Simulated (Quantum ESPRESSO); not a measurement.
# CrSe2: turning two sublattices against each other, part 3 of 3

How does the energy of CrSe2 follow the angle between its sublattices, and is it a Heisenberg cosine?

Quantum ESPRESSO 7.5; LDA; plane waves with GBRV 1.5 LDA potentials, no spin-orbit coupling.

So far, largest spin moment in the atom's sphere (μB): step 2 (the collinear order that defines the sublattices) 2.20; step 3 (the parallel state in the same cell) 2.34; step 4 (angle 0°, no penalty) 2.34; step 5 (angle 45°, lambda 1 Ry) 2.32; step 6 (angle 90°, lambda 1 Ry) 2.27.

### 7. Angle 135°, lambda 1 Ry

Contents of pw.in:

```
&CONTROL
  calculation = 'scf'
  prefix = 'pwscf'
  outdir = './tmp'
  pseudo_dir = './pseudo'
  disk_io = 'nowf'
/
&SYSTEM
  ibrav = 0
  celldm(1) = 8
  nat = 6
  ntyp = 4
  ecutwfc = 34
  ecutrho = 238
  nbnd = 72
  occupations = 'smearing'
  smearing = 'fd'
  degauss = 0.00734986
  noncolin = .true.
  starting_magnetization(1) = 0.1571
  angle1(1) = 67.5
  angle2(1) = 0
  starting_magnetization(2) = 0.1571
  angle1(2) = 67.5
  angle2(2) = 180
  starting_magnetization(3) = 0.0085
  angle1(3) = 168.69
  angle2(3) = 0
  starting_magnetization(4) = 0.0085
  angle1(4) = 168.69
  angle2(4) = 180
  constrained_magnetization = 'atomic direction'
  lambda = 1
/
&ELECTRONS
  conv_thr = 6d-08
  electron_maxstep = 150
  mixing_beta = 0.3
/
ATOMIC_SPECIES
Cr1    51.9961 cr_lda_v1.5.uspp.F.UPF
Cr2    51.9961 cr_lda_v1.5.uspp.F.UPF
Se1    78.9710 se_lda_v1.uspp.F.UPF
Se2    78.9710 se_lda_v1.uspp.F.UPF
CELL_PARAMETERS alat
   0.8333847648077    0.0000000000000    0.0000000000000
  -0.8333847648077    1.4434647548815    0.0000000000000
  -0.4166923824039    0.7217323774408    1.3636799600999
ATOMIC_POSITIONS crystal
Cr1     0.0000000000    0.0000000000    0.0000000000
Cr2     0.0000000000    0.5000000000    0.0000000000
Se1     0.6666666700    0.7902411600    0.7528510100
Se2     0.6666666700    0.2902411600    0.7528510100
Se1     0.3333333300    0.2097588400    0.2471489900
Se2     0.3333333300    0.7097588400    0.2471489900
K_POINTS automatic
6 3 6 0 0 0
```

Launch:

```
$ OMP_NUM_THREADS=1 mpirun -n 4 pw.x -nk 4 -in pw.in > pw.out
```

What it wrote:

```text
     [... lines left out ...]
Program PWSCF v.7.5 starts
     [... lines left out ...]
     number of atoms/cell      =            6
     [... lines left out ...]
     number of electrons       =        52.00
     number of Kohn-Sham states=           72
     kinetic-energy cutoff     =      34.0000  Ry
     charge density cutoff     =     238.0000  Ry
     scf convergence threshold =      6.0E-08
     [... lines left out ...]
     Noncollinear calculation without spin-orbit
     [... lines left out ...]
      2 Sym. Ops., with inversion, found
     [... lines left out ...]
     number of k points=    56  Fermi-Dirac smearing, width (Ry)=  0.0073
     [... lines left out ...]
     iteration #150     ecut=    34.00 Ry     beta= 0.30
     [... lines left out ...]
     constraint energy (Ry) =      0.00004837
     [... lines left out ...]
     estimated scf accuracy    <       0.00048751 Ry
     total magnetization       =     0.05     0.88     1.56 Bohr mag/cell
     absolute magnetization    =     5.50 Bohr mag/cell
     [... lines left out ...]
     convergence NOT achieved after 150 iterations: stopping
[key lines of the parts left out:]
total energy              =    -523.88376094 Ry
```

Run time: 76 min. Hardware: 4 MPI ranks of Arm Neoverse V1, shared host; peak memory 0.99 GiB.

Residual by cycle:

cycle, log10 residual and a bar from the least value:
```
        1        1.3 ###################
       15        3.0 ##########################
       28        3.8 #############################
       42        1.3 ###################
       55        4.0 ##############################
       69       -1.2 #########
       82       -1.4 ########
       96       -2.0 ######
      109       -2.2 #####
      123       -1.0 ##########
      136       -3.5 
      150       -2.2 #####
```

The run stopped without converging, so none of its numbers is a property of the system.

After 150 cycles the residual stands at 0.0066, against 14 at cycle 76 and a least value of 2.7e-4. The cap of 150 cycles in the input ended the loop.

### 8. Angle 180°, no penalty

Contents of pw.in:

```
&CONTROL
  calculation = 'scf'
  prefix = 'pwscf'
  outdir = './tmp'
  pseudo_dir = './pseudo'
  disk_io = 'nowf'
/
&SYSTEM
  ibrav = 0
  celldm(1) = 8
  nat = 6
  ntyp = 3
  ecutwfc = 34
  ecutrho = 238
  nbnd = 72
  occupations = 'smearing'
  smearing = 'fd'
  degauss = 0.00734986
  noncolin = .true.
  starting_magnetization(1) = 0.1571
  angle1(1) = 90
  angle2(1) = 0
  starting_magnetization(2) = 0.1571
  angle1(2) = 90
  angle2(2) = 180
  starting_magnetization(3) = 0
/
&ELECTRONS
  conv_thr = 6d-08
  electron_maxstep = 150
  mixing_beta = 0.3
/
ATOMIC_SPECIES
Cr1    51.9961 cr_lda_v1.5.uspp.F.UPF
Cr2    51.9961 cr_lda_v1.5.uspp.F.UPF
Se     78.9710 se_lda_v1.uspp.F.UPF
CELL_PARAMETERS alat
   0.8333847648077    0.0000000000000    0.0000000000000
  -0.8333847648077    1.4434647548815    0.0000000000000
  -0.4166923824039    0.7217323774408    1.3636799600999
ATOMIC_POSITIONS crystal
Cr1     0.0000000000    0.0000000000    0.0000000000
Cr2     0.0000000000    0.5000000000    0.0000000000
Se      0.6666666700    0.7902411600    0.7528510100
Se      0.6666666700    0.2902411600    0.7528510100
Se      0.3333333300    0.2097588400    0.2471489900
Se      0.3333333300    0.7097588400    0.2471489900
K_POINTS automatic
6 3 6 0 0 0
```

What it wrote:

```text
     [... lines left out ...]
Program PWSCF v.7.5 starts
     [... lines left out ...]
     number of atoms/cell      =            6
     [... lines left out ...]
     number of electrons       =        52.00
     number of Kohn-Sham states=           72
     kinetic-energy cutoff     =      34.0000  Ry
     charge density cutoff     =     238.0000  Ry
     scf convergence threshold =      6.0E-08
     [... lines left out ...]
     Noncollinear calculation without spin-orbit
     [... lines left out ...]
      4 Sym. Ops., with inversion, found
     [... lines left out ...]
     number of k points=    34  Fermi-Dirac smearing, width (Ry)=  0.0073
     [... lines left out ...]
     iteration # 13     ecut=    34.00 Ry     beta= 0.30
     [... lines left out ...]
     atom number    1 relative position :    0.0000   0.0000   0.0000
     [... lines left out ...]
     magnetization :          2.201461    0.000000    0.000000
     [... lines left out ...]
     atom number    2 relative position :   -0.4167   0.7217   0.0000
     [... lines left out ...]
     magnetization :         -2.201444   -0.000000   -0.000000
     [... lines left out ...]
     atom number    3 relative position :   -0.4167   1.6840   1.0266
     [... lines left out ...]
     magnetization :          0.014429    0.000000   -0.000000
     [... lines left out ...]
     atom number    4 relative position :    0.0000   0.9623   1.0266
     [... lines left out ...]
     magnetization :         -0.014428    0.000000    0.000000
     [... lines left out ...]
     atom number    5 relative position :   -0.0000   0.4812   0.3370
     [... lines left out ...]
     magnetization :          0.014429    0.000000   -0.000000
     [... lines left out ...]
     atom number    6 relative position :   -0.4167   1.2029   0.3370
     [... lines left out ...]
     magnetization :         -0.014428    0.000000    0.000000
     [... lines left out ...]
     the Fermi energy is     7.6354 ev
!    total energy              =    -523.87807602 Ry
     estimated scf accuracy    <       0.00000004 Ry
     smearing contrib. (-TS)   =      -0.01068244 Ry
     [... lines left out ...]
     total magnetization       =     0.00    -0.00     0.00 Bohr mag/cell
     absolute magnetization    =     5.19 Bohr mag/cell
     convergence has been achieved in  13 iterations
```

The job ended after 2.2 min (4 MPI ranks; peak memory 0.87 GiB).

This step gave:

```yaml
smearing_term_ts: 0.1453 eV
magnetization: 0, 0, 0 μB
absolute_magnetization: 5.188 μB
final_state: antiferromagnetic
largest_moment: 2.201 μB
```

### 9. The angles together

Not every run of the table is shown above.

Canting:

```
lambda (Ry)  typed angle (degrees)  final angle (degrees)  energy less that at the first angle (meV a seeded atom)  penalty energy, not in the total (meV a cell)  largest site moment (μB)  CPU time (s)
          -                      0                      0                                                        0                                              0                     2.336         467.7
          1                     45                  43.82                                                    8.146                                         0.4241                     2.318         813.8
          1                     90                  89.55                                                    27.99                                         0.2192                     2.272          2203
          -                    180                    180                                                    53.98                                              0                     2.201         518.1
```

A fit to E = E0 − A cos θ − B cos² θ gives A = 27.0 meV and B = 1.21 meV a seeded atom.

### 10. Summary of results

```json
{
 "angle of lowest energy": "0°",
 "range of the energy": "54.0 meV a seeded atom",
 "range of the largest moment": "2.20 to 2.34 μB",
 "bilinear coefficient A": "27.0 meV",
 "biquadratic coefficient B": "1.21 meV"
}
```

The penalty holds the angles within 1.2° of the typed ones. A is positive, so parallel sublattices are favoured; B is 0.045 of it in size, but four points for three parameters hardly fix B. The largest moment changes by 5.8 % over the angles. The run at 135° with lambda 1 Ry did not converge and is not in the table. This holds for the two sublattices of this cell; other orders were not tried. Without spin–orbit coupling only the angle between the moments matters. The mesh is coarse, so differences of some ten meV can be noise where moments are itinerant. Energies are free energies at an electronic temperature of 1160 K, which lowers moments and differences where the moments are itinerant. The cutoff lies under the 40 Ry that these files are usually run at.

[Logs and program files are shortened in this print: banners, set-up blocks, solver, clock and traceback lines can be left out without a mark of their own.]

[Logs are printed without paths, hosts, clocks, repeated set-up lines and the standing remarks that a program may print on its own settings, such as how far it seeks lower states.]

[Hosts, paths, dates, database ids (printed as entryN), source tags and the programs' standing remarks are cut or masked in the printed files.]

[Where a cell is said to come from a database of computed structures, the database is the Materials Project.]
